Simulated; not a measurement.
# MnPt: Hubbard U from linear response, part 2 of 2

Aim: a Hubbard U for Mn in MnPt from linear response, and how it converges.

functionals named at each step; plane waves, collinear spin, no spin–orbit coupling.

So far, largest spin moment in the sphere (μB): step 3 (PBE) 3.70; step 4 (PBE, one cell, PBE+U(LR)) 4.30; step 5 (PBE, q-mesh 2×2×2, PBE+U(LR)) 4.30; step 7 (PBE, shifted q-mesh 2×2×2, PBE+U(LR)) 4.31.

## (8) PBE, one cell, self-consistent

Level of this step: PBE with U on Mn d by self-consistent linear response, ortho-atomic projectors.

The one-shot value comes from a state without U, which may be far from the corrected one. Cycling feeds each U back until it stands.

File input.yaml:

```yaml
crystal:
  lattice:
    - [5.66, 0.0, 0.0]
    - [2.83, 2.83, 0.0]
    - [0.0, 0.0, 3.66]
  atoms:
    - { symbol: Mn, position: [0.0, 0.0, 0.0], spin: 4.1 }
    - { symbol: Mn, position: [0.5, 0.0, 0.0], spin: -4.1 }
    - { symbol: Pt, position: [0.0, 0.5, 0.5] }
    - { symbol: Pt, position: [0.5, 0.5, 0.5] }
magnetization:
  spin_polarized: true
kpoints:
  mp_grid: { grid: [10, 10, 8] }
hamiltonian:
  xc: pbe
  hubbard:
    sites: [{ species: Mn, l: d, u_eff: self-consistent }]
    projectors: ortho-atomic
    lr: { max_cycles: 12 }
scf:
  occupations: { method: fermi_dirac, width: 0.1 }
output:
  eigenvalues: true
```

The run is started by

```
dft run input.yaml --threads 4 --pin off --max-ram 8192MiB --backend cpu --events-out ev --progress --plain --runs-dir out
```

Numbers of over 12 decimals in the logs are rounded to 6 here.

Output:

```text
[...]
LR-U cycle 1: input U_eff = [0.000, 0.000] eV
Crystal: 4 atoms, lattice volume = 58.625 Å³
Basis set: ecut = 420 eV, 1117 PW (Γ)
Bands: 45, of which v1, the nominal top of the filled ones, is band 33 counted from 1 (32 counted from 0)
Symmetry: 16 space group operations
[...]
k-points: 105 of 800
[...]
Starting moments: Σ|m| = 8.2 μB on 2 of 4 sites
[...]
k-point 1 ↑: bands = [... 29 lower, 18.3031, 18.9446, 20.1239, 21.0672, 21.0672, 21.4931, 22.3455, 22.6926, ... 8 higher]
  k-point 2 ↑: bands = [... 29 lower, 17.8014, 18.8850, 19.6582, 20.1270, 21.2965, 21.2965, 22.0611, 22.6027, ... 8 higher]
  k-point 104 ↓: bands = [... 29 lower, 17.1798, 17.4887, 17.6175, 18.8271, 19.8804, 20.9930, 21.9374, 22.2677, ... 8 higher]
Occupation matrices written to <dir>
[key lines of the parts left out:]
SCF converged after 12 iterations
Magnetization: 0.0000 μB (33.0000 up, 33.0000 down)
Free energy (F): -32842.811415 eV
Fermi energy:    20.037935 eV
```

It took 1.7 min on 4 threads of Arm Neoverse V2, shared host; peak memory 0.84 GiB.

U by cycle:

| cycle | U put in (eV) | largest change (eV) |
| --- | --- | --- |
| 1 | 0 | 4.2 |
| 2 | 4.20 | 0.40 |
| 3 | 3.80 | 0.065 |
| 4 | 3.86 | 0.011 |
| 5 | 3.85 | 0.0019 |

The response of each shell:

| site | electrons | χ₀ (1/eV) | χ (1/eV) | U (eV) |
| --- | --- | --- | --- | --- |
| Mn1 | 5.410 | -0.1881 | -0.1090 | 3.85 |
| Mn2 | 5.410 | -0.1881 | -0.1090 | 3.85 |

For Mn1 the on-site elements alone give 1/χ₀ − 1/χ = 3.86 eV, the inverses of the full matrices 3.84 eV, and the program reports 3.85 eV, after an interpolation towards a dense mesh that it makes on unshifted meshes and on single cells of several shells. The state, moments and gap printed next belong to the closing SCF at this U.

Numbers from this step:

```
magnetization  : 0 μB
final state    : antiferromagnetic
largest moment : 4.267 μB
```

U on Mn is 3.85 eV here against 4.20 eV (-8 %) in the run that differs in self-consistency alone (PBE, one cell), at 3.6 times its CPU time. Both come from one cell, whose images are shifted too.

## (9) PBE, q-mesh 2×2×2, atomic projectors

The orbitals on which electrons are counted define U, so another set of projectors gives another number.

Edit input.yaml of step 8 so:

```diff
@@ -17,5 +17,5 @@
   hubbard:
-    sites: [{ species: Mn, l: d, u_eff: self-consistent }]
-    projectors: ortho-atomic
-    lr: { max_cycles: 12 }
+    sites: [{ species: Mn, l: d, u_eff: linear-response }]
+    projectors: atomic
+    lr: { qmesh: [2, 2, 2] }
 scf:
```

Output:

```text
[...]
LR-U cycle 1: input U_eff = [0.000, 0.000] eV
Crystal: 4 atoms, lattice volume = 58.625 Å³
Basis set: ecut = 420 eV, 1117 PW (Γ)
Bands: 45, of which v1, the nominal top of the filled ones, is band 33 counted from 1 (32 counted from 0)
Symmetry: 16 space group operations
[...]
k-points: 105 of 800
[...]
Starting moments: Σ|m| = 8.2 μB on 2 of 4 sites
[...]
k-point 1 ↑: bands = [... 29 lower, 18.3815, 18.9261, 20.0653, 20.9770, 20.9770, 21.4796, 22.0422, 22.2797, ... 8 higher]
  k-point 2 ↑: bands = [... 29 lower, 17.9013, 18.8448, 19.6586, 20.0684, 21.0066, 21.0066, 21.7510, 22.1988, ... 8 higher]
  k-point 104 ↓: bands = [... 29 lower, 17.2608, 17.4486, 17.5741, 18.7385, 20.0568, 21.0437, 21.4788, 21.8576, ... 8 higher]
Occupation matrices written to <dir>
[key lines of the parts left out:]
SCF converged after 12 iterations
Magnetization: 0.0000 μB (33.0000 up, 33.0000 down)
Free energy (F): -32842.734447 eV
Fermi energy:    20.041248 eV
```

It took 4 min on 4 threads; peak memory 1.7 GiB; 16 min of CPU time.

Bare and screened response, and U:

| site | electrons | χ₀ (1/eV) | χ (1/eV) | U (eV) |
| --- | --- | --- | --- | --- |
| Mn1 | 5.933 | -0.5840 | -0.1993 | 3.30 |
| Mn2 | 5.933 | -0.5840 | -0.1993 | 3.30 |

For Mn1 the on-site elements alone give 1/χ₀ − 1/χ = 3.30 eV, the inverses of the full matrices 3.29 eV, and the program reports 3.30 eV, after an interpolation towards a dense mesh that it makes on unshifted meshes and on single cells of several shells. The state, moments and gap printed next belong to the closing SCF at this U.

Numbers from this step:

```
magnetization  : 0 μB
final state    : antiferromagnetic
largest moment : 4.188 μB
```

U on Mn is 3.30 eV here against 4.29 eV (-23 %) in the run that differs in the projectors alone (PBE, q-mesh 2×2×2), at 1.0 times its CPU time.

## (10) PBE, q-mesh 2×2×2, standard search for lower states, JTH files, cutoff 350 eV

A mesh of wavevectors stands for a supercell in which the shifted site is farther from its images. Changed on purpose: standard search for lower states, JTH files, cutoff 350 eV.

Edit input.yaml of step 9 so:

```diff
@@ -18,7 +18,11 @@
     sites: [{ species: Mn, l: d, u_eff: linear-response }]
-    projectors: atomic
+    projectors: ortho-atomic
     lr: { qmesh: [2, 2, 2] }
+  pseudopotentials: { kind: paw, source: jth }
 scf:
   occupations: { method: fermi_dirac, width: 0.1 }
+  lower_state_search: standard
 output:
   eigenvalues: true
+basis:
+  ecutwfc: 350.0
```

Output:

```text
Warning: basis.ecutwfc = 350 eV is below the records' recommended 1290 eV, and the density's cutoff is lower with it unless basis.ecutrho_ratio is high enough to keep the records' density cutoff: compare with a run at a higher cutoff
[...]
k-point 1 ↑: bands = [... 21 lower, 15.9999, 16.6017, 17.7605, 18.6925, 18.6925, 19.1668, 19.8674, 20.1874, ... 6 higher]
  k-point 2 ↑: bands = [... 21 lower, 15.5078, 16.5334, 17.3177, 17.7637, 18.8241, 18.8241, 19.5790, 20.1074, ... 6 higher]
  k-point 104 ↓: bands = [... 21 lower, 14.8783, 15.1431, 15.2665, 16.4346, 17.6227, 18.6579, 19.3979, 19.7701, ... 6 higher]
Occupation matrices written to <dir>
[key lines of the parts left out:]
SCF converged after 13 iterations
Magnetization: 0.0000 μB (25.0000 up, 25.0000 down)
Free energy (F): -28129.979466 eV
Fermi energy:    17.701215 eV
```

Elapsed: 2 min, on 4 threads; peak memory 1.2 GiB.

The run finished with changed settings (search = "standard", pp = "jth" and ecut = 350); it serves as a test.

It printed U = 3.67 eV for Mn.

## (11) PBE, q-mesh 2×4×3

A mesh of wavevectors stands for a supercell in which the shifted site is farther from its images.

input.yaml, the sections that differ from step 10:

```yaml
kpoints:
  mp_grid: { grid: [12, 12, 9] }
hamiltonian:
  xc: pbe
  hubbard:
    sites: [{ species: Mn, l: d, u_eff: linear-response }]
    projectors: ortho-atomic
    lr: { qmesh: [2, 4, 3] }
scf:
  occupations: { method: fermi_dirac, width: 0.1 }
# crystal, magnetization, output: as in step 10
# basis: removed
```

Output:

```text
[...]
LR-U cycle 1: input U_eff = [0.000, 0.000] eV
Crystal: 4 atoms, lattice volume = 58.625 Å³
Basis set: ecut = 420 eV, 1117 PW (Γ)
Bands: 45, of which v1, the nominal top of the filled ones, is band 33 counted from 1 (32 counted from 0)
Symmetry: 16 space group operations
[...]
k-points: 140 of 1296
[...]
Starting moments: Σ|m| = 8.2 μB on 2 of 4 sites
[...]
k-point 1 ↑: bands = [... 29 lower, 18.3552, 18.9748, 20.1631, 21.0339, 21.0339, 21.6848, 22.5074, 22.8849, ... 8 higher]
  k-point 2 ↑: bands = [... 29 lower, 17.9021, 18.9297, 20.0812, 20.1657, 21.3797, 21.3797, 22.2869, 22.8076, ... 8 higher]
  k-point 139 ↓: bands = [... 29 lower, 17.1931, 17.4228, 17.6481, 18.7230, 20.1601, 21.0463, 22.1477, 22.4427, ... 8 higher]
Occupation matrices written to <dir>
[key lines of the parts left out:]
SCF converged after 12 iterations
Magnetization: 0.0000 μB (33.0000 up, 33.0000 down)
Free energy (F): -32842.572437 eV
Fermi energy:    20.084913 eV
```

Run time: 13 min. Hardware: 4 threads; peak memory 4.8 GiB.

Bare and screened response, and U:

| site | electrons | χ₀ (1/eV) | χ (1/eV) | U (eV) |
| --- | --- | --- | --- | --- |
| Mn1 | 5.619 | -0.5801 | -0.1662 | 4.30 |
| Mn2 | 5.619 | -0.5801 | -0.1662 | 4.30 |

For Mn1 the on-site elements alone give 1/χ₀ − 1/χ = 4.29 eV, the inverses of the full matrices 4.29 eV, and the program reports 4.30 eV, after an interpolation towards a dense mesh that it makes on unshifted meshes and on single cells of several shells. The state, moments and gap printed next belong to the closing SCF at this U.

Read from the output:

```
magnetization  : 0 μB
final state    : antiferromagnetic
largest moment : 4.304 μB
```

U on Mn is 4.30 eV here against 4.31 eV (-0.3 %) in the run that differs in the way the response is sampled and in its k-mesh (PBE, shifted q-mesh 2×2×2), at 1.9 times its CPU time. Only one of the two values carries the program's interpolation, which is part of the difference.

## (12) PBE, supercell ×2

An explicit supercell repeats the cell in place of a mesh of wavevectors.

Edit input.yaml of step 11 so:

```diff
@@ -13,3 +13,3 @@
 kpoints:
-  mp_grid: { grid: [12, 12, 9] }
+  mp_grid: { grid: [10, 10, 8] }
 hamiltonian:
@@ -19,3 +19,3 @@
     projectors: ortho-atomic
-    lr: { qmesh: [2, 4, 3] }
+    lr_supercell: 2
 scf:
```

Output:

```text
[...]
LR-U cycle 1: input U_eff = [0.000, 0.000] eV
Crystal: 4 atoms, lattice volume = 58.625 Å³
Basis set: ecut = 420 eV, 1117 PW (Γ)
Bands: 45, of which v1, the nominal top of the filled ones, is band 33 counted from 1 (32 counted from 0)
Symmetry: 16 space group operations
[...]
k-points: 105 of 800
[...]
Starting moments: Σ|m| = 8.2 μB on 2 of 4 sites
[...]
k-point 1 ↑: bands = [... 29 lower, 18.2917, 18.9698, 20.1615, 21.0945, 21.0945, 21.5030, 22.4882, 22.8755, ... 8 higher]
  k-point 2 ↑: bands = [... 29 lower, 17.8206, 18.9163, 19.6664, 20.1647, 21.4019, 21.4019, 22.2082, 22.7839, ... 8 higher]
  k-point 104 ↓: bands = [... 29 lower, 17.1635, 17.5173, 17.6512, 18.8980, 19.8430, 20.9823, 22.1163, 22.4481, ... 8 higher]
Occupation matrices written to <dir>
[key lines of the parts left out:]
SCF converged after 12 iterations
Magnetization: 0.0000 μB (33.0000 up, 33.0000 down)
Free energy (F): -32842.582288 eV
Fermi energy:    20.058724 eV
```

Elapsed: 15 min, on 4 threads; peak memory 7.2 GiB.

The result:

| site | electrons | U (eV) |
| --- | --- | --- |
| Mn1 | 5.620 | 4.29 |
| Mn2 | 5.620 | 4.29 |

Numbers from this step:

```
magnetization  : 0 μB
final state    : antiferromagnetic
largest moment : 4.304 μB
```

U on Mn is 4.29 eV here against 4.29 eV (+0.0 %) in the run that differs in the way the response is sampled alone (PBE, q-mesh 2×2×2), at 3.7 times its CPU time.

## (13) PBE, q-mesh 2×2×2, self-consistent

The one-shot value comes from a state without U, which may be far from the corrected one. Cycling feeds each U back until it stands.

Edit input.yaml of step 12 so:

```diff
@@ -17,5 +17,5 @@
   hubbard:
-    sites: [{ species: Mn, l: d, u_eff: linear-response }]
+    sites: [{ species: Mn, l: d, u_eff: self-consistent }]
     projectors: ortho-atomic
-    lr_supercell: 2
+    lr: { qmesh: [2, 2, 2], max_cycles: 10 }
 scf:
```

Output:

```text
Engine: dft, aarch64-unknown-linux-gnu
Pseudopotentials: kind: paw
Pseudopotential: Mn, paw, valence charge 15, recommended cutoff 420 eV (normal), Mn.paw
Pseudopotential: Pt, paw, valence charge 18, recommended cutoff 420 eV (normal), Pt.paw
Functional definition: PBE
  parameter kappa = 0.804
  parameter beta = 0.066725
  exchange = pbe_x(kappa = kappa, mu = beta*pi^2/3)
  correlation = pbe_c(beta = beta)
davidson cushion auto → off  (block headroom 12 ≥ Hubbard manifold empty extent 5; pin scf.eigensolver.cushion to override)
[...]
NSCF: frozen V_eff on 105 k-points
NSCF: frozen V_eff on 360 k-points
DFPT response loops at q = (-0.5, 0, 0) (fractional): mixed as the last ones told, above
NSCF: frozen V_eff on 360 k-points
DFPT response loops at q = (-0.5, 0, -0.5) (fractional): mixed as the last ones told, above
NSCF: frozen V_eff on 105 k-points
DFPT response loops at q = (0, 0, 0) (fractional): mixed as the last ones told, above
NSCF: frozen V_eff on 210 k-points
DFPT response loops at q = (0, 0, -0.5) (fractional): mixed as the last ones told, above
NSCF: frozen V_eff on 210 k-points
DFPT response loops at q = (0, -0.5, 0) (fractional): mixed as the last ones told, above
```

It took 6.9 min on 4 threads; peak memory 1.9 GiB.

The run was stopped unfinished when the time set aside for it ran out, so what it printed is not taken as a result.

## (14) Side by side

| run | k-mesh | state of the response | U(Mn) (eV) | largest moment at that U (μB) | CPU time |
| --- | --- | --- | --- | --- | --- |
| PBE | 14×14×11 | - | 0 | 3.70 | 48 s |
| PBE, one cell | 10×10×8 | chosen order | 4.20 | 4.30 | 1.8 min |
| PBE, q-mesh 2×2×2 | 10×10×8 | chosen order | 4.29 | 4.30 | 16 min |
| PBE, shifted q-mesh 2×2×2 | 12×12×8 | chosen order | 4.31 | 4.31 | 27 min |
| PBE, one cell, self-consistent | 10×10×8 | chosen order | 3.85 | 4.27 | 6.6 min |
| PBE, q-mesh 2×2×2, atomic projectors | 10×10×8 | chosen order | 3.30 | 4.19 | 16 min |
| PBE, q-mesh 2×4×3 | 12×12×9 | chosen order | 4.30 | 4.30 | 52 min |
| PBE, supercell ×2 | 10×10×8 | chosen order | 4.29 | 4.30 | 57 min |

## (15) What came out

```json
{
 "U(Mn), one-shot value on the finest mesh": "4.30 eV",
 "U(Mn), self-consistent (one cell)": "3.85 eV",
 "range of U(Mn) over these recipes": "3.30 to 4.31 eV"
}
```

Linear response puts U for Mn in MnPt at 4.3 eV (PBE, q-mesh 2×4×3), and the recipes tried spread from 3.3 to 4.3 eV. The cheapest one-shot value (PBE, one cell) is 4.20 eV and that on the finest mesh (PBE, q-mesh 2×4×3) 4.30 eV, -2 % apart, at 28 times the CPU time. Iterating U to self-consistency took 5 cycles and ends at 3.85 eV, against 4.20 eV in one shot on the same sampling. The magnetic states on which the responses were measured: chosen order; 3 starts finished among the 3 run to choose the order.

[Logs and program files are shortened in this print: banners, set-up blocks, solver, clock and traceback lines can be left out without a mark of their own.]

[Logs are printed without paths, hosts, clocks, repeated set-up lines and the standing remarks that a program may print on its own settings, such as how far it seeks lower states.]

[Hosts, paths, dates, database ids (printed as entryN), source tags and the programs' standing remarks are cut or masked in the printed files.]

[Where a cell is said to come from a database of computed structures, the database is the Materials Project.]
